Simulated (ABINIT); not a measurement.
# Beyond one shot: ZrSe2 (P-3m1)

Aim: iterate the self-energy on ZrSe2 (P-3m1) and follow the gap from cycle to cycle.

Program: ABINIT 10.8.3. Level of theory: PBE and many-body steps on it, plane waves. Results are calculated unless marked as measured.

**The experiments to reproduce.**

- Gap 1.2 eV: fundamental indirect gap, quoted from earlier experiment; bulk crystal (quoted in “Stress-Tuned Optical Transitions in Layered 1T-MX2 (M= Hf, Zr, Sn; X= S, Se) Crystals”, 2022, arxiv:2210.12074).

Report form: the programs' logs are mostly left out.

## (1) Starting point

Symmetry: P-3m1, No. 164, trigonal system. Conventional cell: a = 3.766 Å, b = 3.766 Å, c = 6.150 Å, α = 90.00°, β = 90.00°, γ = 120.00°. Nearest to Zr lie 6 Se at 2.69 Å. Nearest to Se lie 3 Zr at 2.69 Å. Farther neighbours and most contacts between anions are not listed.

 The runs that relaxed it are not among those shown.

## (2) Empty states on the mesh, 3×3×2 mesh, 227 bands

This step: ABINIT 10.8.3; DFT, PBE, plane waves, norm-conserving pseudopotentials.

The sums over transitions need many empty states on a uniform mesh; this step solves for them.

run.abi reads:

```
acell 3*1.0 Angstrom
rprim 
  3.765999999623 0.000000000087 0.000000000000
  -1.882999999887 3.261451670282 0.000000000000
  0.000000000000 0.000000000000 6.150000000000
ntypat 2
znucl 40 34
natom 3
typat 1 2 2
xred 
  -0.000000000000 -0.000000000000 0.000000000000
  0.666666666667 0.333333333333 0.741954167904
  0.333333333333 0.666666666667 0.258045832096
pp_dirpath "pseudos"
pseudos "Zr.upf, Se.upf"
ecut 39
ngkpt 3 3 2
nshiftk 1
shiftk 0 0 0
kptopt 1
chksymbreak 0
irdden 1
istwfk *1
nband 227
prtvol 0
optdriver 6
gwr_task "HDIAGO"
paral_kgb 0
occopt 1
indata_prefix "in"
outdata_prefix "out"
tmpdata_prefix "tmp"
```

On the command line:

```console
> OMP_NUM_THREADS=1 mpirun -n 8 abinit run.abi > log
```

Elapsed: 2.3 min, on 8 MPI ranks of Arm Neoverse V1, shared host; peak memory 14 GiB; 19 min of CPU time.

Numbers from this step:

```
gap                                                           : 0.4718 eV
k of the valence top                                          : 0, 0, 0
k of the conduction bottom                                    : 0.3333, 0, 0.5
least direct gap                                              : 1.017 eV
k points computed                                             : 6
lowest point of the top converged band, above the valence top : 98.2936 eV
```

On this mesh the gap is 0.472 eV.

The density comes from a self-consistent run that is not shown.

## (3) Screening, 3×3×2 mesh, 219 bands, screening to 163.3 eV

The RPA dielectric matrix is built and inverted for each q.

This step: RPA screening on PBE, plane waves, norm-conserving pseudopotentials.

Edit run.abi of step 2 so:

```diff
@@ -21,10 +21,11 @@
 chksymbreak 0
-irdden 1
 istwfk *1
-nband 227
-prtvol 0
-optdriver 6
-gwr_task "HDIAGO"
-paral_kgb 0
 occopt 1
+irdwfk 1
+optdriver 3
+nband 219
+ecuteps 6
+inclvkb 2
+awtr 1
+symchi 1
 indata_prefix "in"
```

The job ended after 37 s (8 MPI ranks; peak memory 1.9 GiB; 4.9 min of CPU time).

This step gave:

* ε∞ with local fields, on this mesh, along the program's q direction: 33.17
* the same without local fields: 38.27
* plasma frequency: 28.34 eV
* plane waves in the screening matrix: 373

Local fields lower ε∞ by 13 %. On a Γ-centred mesh this coarse the value itself is usually too large, while a short band sum pulls it down.

## (4) G0W0

The self-energy is evaluated for the states that the input lists, and the levels follow from it, in one-shot runs by the linearised quasiparticle equation.

This step: G0W0 on PBE, plane waves, norm-conserving pseudopotentials.

Edit run.abi of step 3 so:

```diff
@@ -24,8 +24,17 @@
 irdwfk 1
-optdriver 3
+optdriver 4
 nband 219
+gwcalctyp 0
+ecutsigx 39
+symsigma 1
+nkptgw 2
+kptgw 
+  0.0000000000 0.0000000000 0.0000000000
+  0.3333333333 0.0000000000 0.5000000000
+bdgw 
+  20 24
+  21 24
 ecuteps 6
-inclvkb 2
-awtr 1
-symchi 1
+irdscr 1
+ppmodel 1
 indata_prefix "in"
```

Wall time 18 s (8 MPI ranks); peak memory 1.8 GiB; 2.4 min of CPU time.

This step gave:

* G0W0 gap on the points computed: 1.731 eV
* starting gap on the mesh: 0.4718 eV
* k of the valence top: 0, 0, 0
* k of the conduction bottom: 0.3333, 0, 0.5
* Z at the valence top: 0.788
* Z at the conduction bottom: 0.788
* least direct G0W0 gap on the computed points: 2.526 eV

The gap on the mesh goes from 0.47 eV to 1.73 eV, a correction of +1.26 eV.

## (5) evGW0, cycle 1

This step: evGW0 on PBE, plane waves, norm-conserving pseudopotentials.

Edit run.abi of step 4 so:

```diff
@@ -26,12 +26,20 @@
 nband 219
-gwcalctyp 0
+gwcalctyp 10
 ecutsigx 39
 symsigma 1
-nkptgw 2
+nkptgw 6
 kptgw 
   0.0000000000 0.0000000000 0.0000000000
+  0.3333333333 0.0000000000 0.0000000000
+  0.3333333333 0.3333333333 0.0000000000
+  0.0000000000 0.0000000000 0.5000000000
   0.3333333333 0.0000000000 0.5000000000
+  0.3333333333 0.3333333333 0.5000000000
 bdgw 
-  20 24
-  21 24
+  17 27
+  17 27
+  17 27
+  17 27
+  17 27
+  17 27
 ecuteps 6
```

Wall time 1.8 min (8 MPI ranks); peak memory 2.6 GiB.

This step gave:

| Item | Value |
| --- | --- |
| quasiparticle gap on the mesh | 2.071 eV |
| gap of the density functional on the mesh | 0.4718 eV |
| k of the valence top | 0, 0, 0 |
| k of the conduction bottom | 0.3333, 0, 0.5 |
| Z at the valence top | 0.788 |
| Z at the conduction bottom | 0.788 |
| least direct quasiparticle gap on the computed points | 2.938 eV |

Against G0W0 in ABINIT (3×3×2 mesh, 219 bands, screening to 163.3 eV, Godby-Needs plasmon pole), the gap moves by +0.340 eV. This first cycle still uses the starting levels; it takes the full correction, at all points of the mesh, and its linearised value is 1.731 eV.

## (6) evGW0, cycle 2

The corrected levels of the last cycle go back in.

Edit run.abi of step 5 so:

```diff
@@ -47,2 +47,3 @@
 ppmodel 1
+irdqps 1
 indata_prefix "in"
```

Elapsed: 1.8 min, on 8 MPI ranks; peak memory 2.6 GiB.

This step gave:

| Quantity | Value |
| --- | --- |
| quasiparticle gap on the mesh | 1.878 eV |
| gap of the density functional on the mesh | 0.4718 eV |
| k of the valence top | 0, 0, 0 |
| k of the conduction bottom | 0.3333, 0, 0.5 |
| least direct quasiparticle gap on the computed points | 2.705 eV |

Against the cycle before, the gap moves by −0.193 eV.

## (7) evGW0, cycle 3

run.abi is that of step 6.

It took 1.8 min on 8 MPI ranks; peak memory 2.6 GiB.

This step gave:

- quasiparticle gap on the mesh: 1.902 eV
- gap of the density functional on the mesh: 0.4718 eV
- k of the valence top: 0, 0, 0
- k of the conduction bottom: 0.3333, 0, 0.5
- least direct quasiparticle gap on the computed points: 2.734 eV

Against the cycle before, the gap moves by +0.024 eV.

## (8) evGW0, cycle 4

run.abi is that of step 7.

Elapsed: 1.8 min, on 8 MPI ranks; peak memory 2.6 GiB.

This step gave:

* quasiparticle gap on the mesh: 1.898 eV
* gap of the density functional on the mesh: 0.4718 eV
* k of the valence top: 0, 0, 0
* k of the conduction bottom: 0.3333, 0, 0.5
* least direct quasiparticle gap on the computed points: 2.730 eV

Against the cycle before, the gap moves by −0.004 eV.

## (9) Screening, 3×3×2 mesh, 219 bands, screening to 163.3 eV

This step: RPA screening on PBE, plane waves, norm-conserving pseudopotentials.

run.abi reads:

```
acell 3*1.0 Angstrom
rprim 
  3.765999999623 0.000000000087 0.000000000000
  -1.882999999887 3.261451670282 0.000000000000
  0.000000000000 0.000000000000 6.150000000000
ntypat 2
znucl 40 34
natom 3
typat 1 2 2
xred 
  -0.000000000000 -0.000000000000 0.000000000000
  0.666666666667 0.333333333333 0.741954167904
  0.333333333333 0.666666666667 0.258045832096
pp_dirpath "pseudos"
pseudos "Zr.upf, Se.upf"
ecut 39
ngkpt 3 3 2
nshiftk 1
shiftk 0 0 0
kptopt 1
chksymbreak 0
istwfk *1
occopt 1
irdwfk 1
optdriver 3
nband 219
ecuteps 6
inclvkb 2
awtr 1
symchi 1
gwcalctyp 10
mbpt_sciss 1.561 eV
nqptdm 1
qptdm 
  0 0 0
indata_prefix "in"
outdata_prefix "out"
tmpdata_prefix "tmp"
```

Run time: 14 s. Hardware: 8 MPI ranks; peak memory 1.8 GiB; 1.9 min of CPU time.

This step gave:

```yaml
eps_infinity_with_local_fields_on_this_mesh_along_the_program_s_q_direction: 18.43
the_same_without_local_fields: 20.38
plasma_frequency: 28.34 eV
plane_waves_in_the_screening_matrix: 373
```

This screening uses the functional's bands under a rigid shift, the mean opening of the cycle before.

## (10) Screening, 3×3×2 mesh, 219 bands, screening to 163.3 eV

This step: RPA screening on PBE from quasiparticle energies, plane waves, norm-conserving pseudopotentials.

Edit run.abi of step 9 so:

```diff
@@ -30,7 +30,11 @@
 symchi 1
+irdqps 1
 gwcalctyp 10
-mbpt_sciss 1.561 eV
-nqptdm 1
+nqptdm 5
 qptdm 
-  0 0 0
+  0.3333333333 0.0000000000 0.0000000000
+  0.3333333333 0.3333333333 0.0000000000
+  0.0000000000 0.0000000000 0.5000000000
+  0.3333333333 0.0000000000 0.5000000000
+  0.3333333333 0.3333333333 0.5000000000
 indata_prefix "in"
```

mrgscr.stdin reads:

```
2
merged
q0_SCR
out_SCR
1
```

On the command line:

```console
> OMP_NUM_THREADS=1 mpirun -n 8 abinit run.abi > log; mrgscr < mrgscr.stdin
```

Wall time 26 s (8 MPI ranks); peak memory 1.7 GiB.

Numbers from this step:

- plasma frequency: 28.34 eV
- plane waves in the screening matrix: 373

This screening reads the quasiparticle levels of the cycle before.

## (11) evGW, cycle 1

This step: evGW on PBE, plane waves, norm-conserving pseudopotentials.

Edit run.abi of step 10 so:

```diff
@@ -24,12 +24,10 @@
 irdwfk 1
-optdriver 3
+optdriver 4
 nband 219
-ecuteps 6
-inclvkb 2
-awtr 1
-symchi 1
-irdqps 1
 gwcalctyp 10
-nqptdm 5
-qptdm 
+ecutsigx 39
+symsigma 1
+nkptgw 6
+kptgw 
+  0.0000000000 0.0000000000 0.0000000000
   0.3333333333 0.0000000000 0.0000000000
@@ -39,2 +37,13 @@
   0.3333333333 0.3333333333 0.5000000000
+bdgw 
+  17 27
+  17 27
+  17 27
+  17 27
+  17 27
+  17 27
+ecuteps 6
+irdscr 1
+ppmodel 1
+irdqps 1
 indata_prefix "in"
```

On the command line:

```console
> OMP_NUM_THREADS=1 mpirun -n 8 abinit run.abi > log
```

Run time: 1.8 min. Hardware: 8 MPI ranks; peak memory 2.6 GiB.

This step gave:

* quasiparticle gap on the mesh: 2.138 eV
* gap of the density functional on the mesh: 0.4718 eV
* k of the valence top: 0, 0, 0
* k of the conduction bottom: 0.3333, 0, 0.5
* least direct quasiparticle gap on the computed points: 3.006 eV

Against G0W0 in ABINIT (3×3×2 mesh, 219 bands, screening to 163.3 eV, Godby-Needs plasmon pole), the gap moves by +0.407 eV.

## (12) Screening, 3×3×2 mesh, 219 bands, screening to 163.3 eV

This step: RPA screening on PBE, plane waves, norm-conserving pseudopotentials.

run.abi reads:

```
acell 3*1.0 Angstrom
rprim 
  3.765999999623 0.000000000087 0.000000000000
  -1.882999999887 3.261451670282 0.000000000000
  0.000000000000 0.000000000000 6.150000000000
ntypat 2
znucl 40 34
natom 3
typat 1 2 2
xred 
  -0.000000000000 -0.000000000000 0.000000000000
  0.666666666667 0.333333333333 0.741954167904
  0.333333333333 0.666666666667 0.258045832096
pp_dirpath "pseudos"
pseudos "Zr.upf, Se.upf"
ecut 39
ngkpt 3 3 2
nshiftk 1
shiftk 0 0 0
kptopt 1
chksymbreak 0
istwfk *1
occopt 1
irdwfk 1
optdriver 3
nband 219
ecuteps 6
inclvkb 2
awtr 1
symchi 1
gwcalctyp 10
mbpt_sciss 1.847 eV
nqptdm 1
qptdm 
  0 0 0
indata_prefix "in"
outdata_prefix "out"
tmpdata_prefix "tmp"
```

Run time: 14 s. Hardware: 8 MPI ranks; peak memory 1.8 GiB.

Numbers from this step:

```yaml
eps_infinity_with_local_fields_on_this_mesh_along_the_program_s_q_direction: 17.17
the_same_without_local_fields: 18.92
plasma_frequency: 28.34 eV
plane_waves_in_the_screening_matrix: 373
```

This screening uses the functional's bands under a rigid shift, the mean opening of the cycle before.

## (13) Screening, 3×3×2 mesh, 219 bands, screening to 163.3 eV

This step: RPA screening on PBE from quasiparticle energies, plane waves, norm-conserving pseudopotentials.

Edit run.abi of step 12 so:

```diff
@@ -30,7 +30,11 @@
 symchi 1
+irdqps 1
 gwcalctyp 10
-mbpt_sciss 1.847 eV
-nqptdm 1
+nqptdm 5
 qptdm 
-  0 0 0
+  0.3333333333 0.0000000000 0.0000000000
+  0.3333333333 0.3333333333 0.0000000000
+  0.0000000000 0.0000000000 0.5000000000
+  0.3333333333 0.0000000000 0.5000000000
+  0.3333333333 0.3333333333 0.5000000000
 indata_prefix "in"
```

mrgscr.stdin is that of step 10.

On the command line:

```console
> OMP_NUM_THREADS=1 mpirun -n 8 abinit run.abi > log; mrgscr < mrgscr.stdin
```

Elapsed: 26 s, on 8 MPI ranks; peak memory 1.7 GiB; 3.5 min of CPU time.

This step gave:

- plasma frequency: 28.34 eV
- plane waves in the screening matrix: 373

This screening reads the quasiparticle levels of the cycle before.

## (14) evGW, cycle 2

This step: evGW on PBE, plane waves, norm-conserving pseudopotentials.

Edit run.abi of step 13 so:

```diff
@@ -24,12 +24,10 @@
 irdwfk 1
-optdriver 3
+optdriver 4
 nband 219
-ecuteps 6
-inclvkb 2
-awtr 1
-symchi 1
-irdqps 1
 gwcalctyp 10
-nqptdm 5
-qptdm 
+ecutsigx 39
+symsigma 1
+nkptgw 6
+kptgw 
+  0.0000000000 0.0000000000 0.0000000000
   0.3333333333 0.0000000000 0.0000000000
@@ -39,2 +37,13 @@
   0.3333333333 0.3333333333 0.5000000000
+bdgw 
+  17 27
+  17 27
+  17 27
+  17 27
+  17 27
+  17 27
+ecuteps 6
+irdscr 1
+ppmodel 1
+irdqps 1
 indata_prefix "in"
```

On the command line:

```console
> OMP_NUM_THREADS=1 mpirun -n 8 abinit run.abi > log
```

Elapsed: 1.8 min, on 8 MPI ranks; peak memory 2.6 GiB.

Numbers from this step:

```yaml
quasiparticle_gap_on_the_mesh: 2.157 eV
gap_of_the_density_functional_on_the_mesh: 0.4718 eV
k_of_the_valence_top: 0, 0, 0
k_of_the_conduction_bottom: 0.3333, 0, 0.5
least_direct_quasiparticle_gap_on_the_computed_points: 3.029 eV
```

Against the cycle before, the gap moves by +0.019 eV.

## (15) Screening, 3×3×2 mesh, 219 bands, screening to 163.3 eV

This step: RPA screening on PBE, plane waves, norm-conserving pseudopotentials.

run.abi reads:

```
acell 3*1.0 Angstrom
rprim 
  3.765999999623 0.000000000087 0.000000000000
  -1.882999999887 3.261451670282 0.000000000000
  0.000000000000 0.000000000000 6.150000000000
ntypat 2
znucl 40 34
natom 3
typat 1 2 2
xred 
  -0.000000000000 -0.000000000000 0.000000000000
  0.666666666667 0.333333333333 0.741954167904
  0.333333333333 0.666666666667 0.258045832096
pp_dirpath "pseudos"
pseudos "Zr.upf, Se.upf"
ecut 39
ngkpt 3 3 2
nshiftk 1
shiftk 0 0 0
kptopt 1
chksymbreak 0
istwfk *1
occopt 1
irdwfk 1
optdriver 3
nband 219
ecuteps 6
inclvkb 2
awtr 1
symchi 1
gwcalctyp 10
mbpt_sciss 1.870 eV
nqptdm 1
qptdm 
  0 0 0
indata_prefix "in"
outdata_prefix "out"
tmpdata_prefix "tmp"
```

Elapsed: 14 s, on 8 MPI ranks; peak memory 1.8 GiB; 1.9 min of CPU time.

This step gave:

- ε∞ with local fields, on this mesh, along the program's q direction: 17.08
- the same without local fields: 18.81
- plasma frequency: 28.34 eV
- plane waves in the screening matrix: 373

This screening uses the functional's bands under a rigid shift, the mean opening of the cycle before.

## (16) Screening, 3×3×2 mesh, 219 bands, screening to 163.3 eV

This step: RPA screening on PBE from quasiparticle energies, plane waves, norm-conserving pseudopotentials.

Edit run.abi of step 15 so:

```diff
@@ -30,7 +30,11 @@
 symchi 1
+irdqps 1
 gwcalctyp 10
-mbpt_sciss 1.870 eV
-nqptdm 1
+nqptdm 5
 qptdm 
-  0 0 0
+  0.3333333333 0.0000000000 0.0000000000
+  0.3333333333 0.3333333333 0.0000000000
+  0.0000000000 0.0000000000 0.5000000000
+  0.3333333333 0.0000000000 0.5000000000
+  0.3333333333 0.3333333333 0.5000000000
 indata_prefix "in"
```

mrgscr.stdin is that of step 13.

On the command line:

```console
> OMP_NUM_THREADS=1 mpirun -n 8 abinit run.abi > log; mrgscr < mrgscr.stdin
```

The job ended after 26 s (8 MPI ranks; peak memory 1.7 GiB).

Numbers from this step:

| Item | Value |
| --- | --- |
| plasma frequency | 28.34 eV |
| plane waves in the screening matrix | 373 |

This screening reads the quasiparticle levels of the cycle before.

## (17) evGW, cycle 3

This step: evGW on PBE, plane waves, norm-conserving pseudopotentials.

Edit run.abi of step 16 so:

```diff
@@ -24,12 +24,10 @@
 irdwfk 1
-optdriver 3
+optdriver 4
 nband 219
-ecuteps 6
-inclvkb 2
-awtr 1
-symchi 1
-irdqps 1
 gwcalctyp 10
-nqptdm 5
-qptdm 
+ecutsigx 39
+symsigma 1
+nkptgw 6
+kptgw 
+  0.0000000000 0.0000000000 0.0000000000
   0.3333333333 0.0000000000 0.0000000000
@@ -39,2 +37,13 @@
   0.3333333333 0.3333333333 0.5000000000
+bdgw 
+  17 27
+  17 27
+  17 27
+  17 27
+  17 27
+  17 27
+ecuteps 6
+irdscr 1
+ppmodel 1
+irdqps 1
 indata_prefix "in"
```

On the command line:

```console
> OMP_NUM_THREADS=1 mpirun -n 8 abinit run.abi > log
```

It took 1.8 min on 8 MPI ranks; peak memory 2.6 GiB.

Numbers from this step:

```
quasiparticle gap on the mesh                         : 2.159 eV
gap of the density functional on the mesh             : 0.4718 eV
k of the valence top                                  : 0, 0, 0
k of the conduction bottom                            : 0.3333, 0, 0.5
least direct quasiparticle gap on the computed points : 3.030 eV
```

Against the cycle before, the gap moves by +0.002 eV.

## (18) The runs together

Times are wall times on 8 MPI ranks of Arm Neoverse V1, shared host, good to a factor of about two. A run's time includes the screening step that it read.

```csv
run,mesh,bands,screening cutoff (eV),DFT gap (eV),gap on the mesh (eV),direct (eV),ε∞ used,time
G0W0,3×3×2,219,163.3,0.472,1.731,2.526,33.17,55 s
"evGW0, cycle 1",3×3×2,219,163.3,0.472,2.071,2.938,33.17,2.4 min
"evGW0, cycle 2",3×3×2,219,163.3,0.472,1.878,2.705,33.17,2.4 min
"evGW0, cycle 3",3×3×2,219,163.3,0.472,1.902,2.734,33.17,2.4 min
"evGW0, cycle 4",3×3×2,219,163.3,0.472,1.898,2.730,33.17,2.4 min
"evGW, cycle 1",3×3×2,219,163.3,0.472,2.138,3.006,18.43,2.5 min
"evGW, cycle 2",3×3×2,219,163.3,0.472,2.157,3.029,17.17,2.5 min
"evGW, cycle 3",3×3×2,219,163.3,0.472,2.159,3.030,17.08,2.5 min
```

## (19) Outcome

| Item | Value |
| --- | --- |
| G0W0 | 1.731 eV |
| evGW0, cycle 1 | 2.071 eV |
| evGW0, cycle 2 | 1.878 eV |
| evGW0, cycle 3 | 1.902 eV |
| evGW0, cycle 4 | 1.898 eV |
| evGW, cycle 1 | 2.138 eV |
| evGW, cycle 2 | 2.157 eV |
| evGW, cycle 3 | 2.159 eV |
| known limits | not at the basis limit; exchange with frozen shells missing; mesh may overstate the screening; no spin-orbit coupling; coarse k mesh |

Only the bands that the input lists are updated; the others, empty or deep, keep the functional's energies or take a rigid shift. The evGW loop starts from the last levels of evGW0, so its cycles and time come on top of those. evGW0 ends at 1.90 eV, +0.17 eV from G0W0, after 4 cycles that took 7.3 min beside the first screening; the last moved the gap by 0.004 eV. evGW ends at 2.16 eV, +0.43 eV from G0W0, after 3 cycles that took 7.5 min beside the first screening; the last moved the gap by 0.002 eV. The first cycle of evGW0 takes the full correction, without the factor Z, so it overshoots the one-shot value. Against experiment, by evGW, cycle 3: the gap of 2.16 eV lies +0.96 eV from the measured 1.2 eV (indirect, quoted 2022). These are gaps on the mesh, at modest bands and cutoff. The calculation has static nuclei and no excitons; a measured gap holds zero-point and thermal motion, which mostly lowers it. Bands and cutoff are finite, so the gap is not at the basis limit. The miss can reach some tenths of an eV and take either sign; the mesh is an error of its own. A denser mesh or path gives a starting gap of 0.19 eV: the GW mesh misses a band edge, so its gaps are not the fundamental one. The 3×3×2 mesh is coarse for this cell, which bears on the long-range parts of exchange and screening. The norm-conserving file of at least one element keeps a d shell over frozen s and p shells of the same row. Exchange with those shells is missing from the self-energy, an error of 0.3 to 0.9 eV in cases checked, whose sign depends on which edge lies on those atoms. For the PBE start: The RPA ε∞ on this mesh reaches over 25; with a narrow direct gap a coarse mesh can overstate it, and the correction is then too small. In the updated screening the q = 0 part is built from Kohn-Sham bands under a rigid shift, the other q from the quasiparticle levels. The many-body steps are scalar-relativistic: spin-orbit coupling is not in them.

[Paths, hosts, dates, memory and timing lines, banners, echoed tables and standing remarks are left out of the program output.]

[Logs are printed without paths, hosts, clocks, repeated set-up lines and the standing remarks that a program may print on its own settings, such as how far it seeks lower states.]

[Runs of the session that timed out or met a known fault of the program may be left out.]

[Hosts, paths, dates, database ids (printed as entryN), source tags and the programs' standing remarks are cut or masked in the printed files.]

[G0W0 gaps are taken among the corrected bands and points alone; a level outside them can change the order at an edge.]

[Where the unnamed code stands beside ABINIT at settings called matched, ABINIT's density can come from a denser mesh and the files from another edition; pairs whose starting gaps differed by over 0.03 eV were left out, so agreement reads better than it is.]
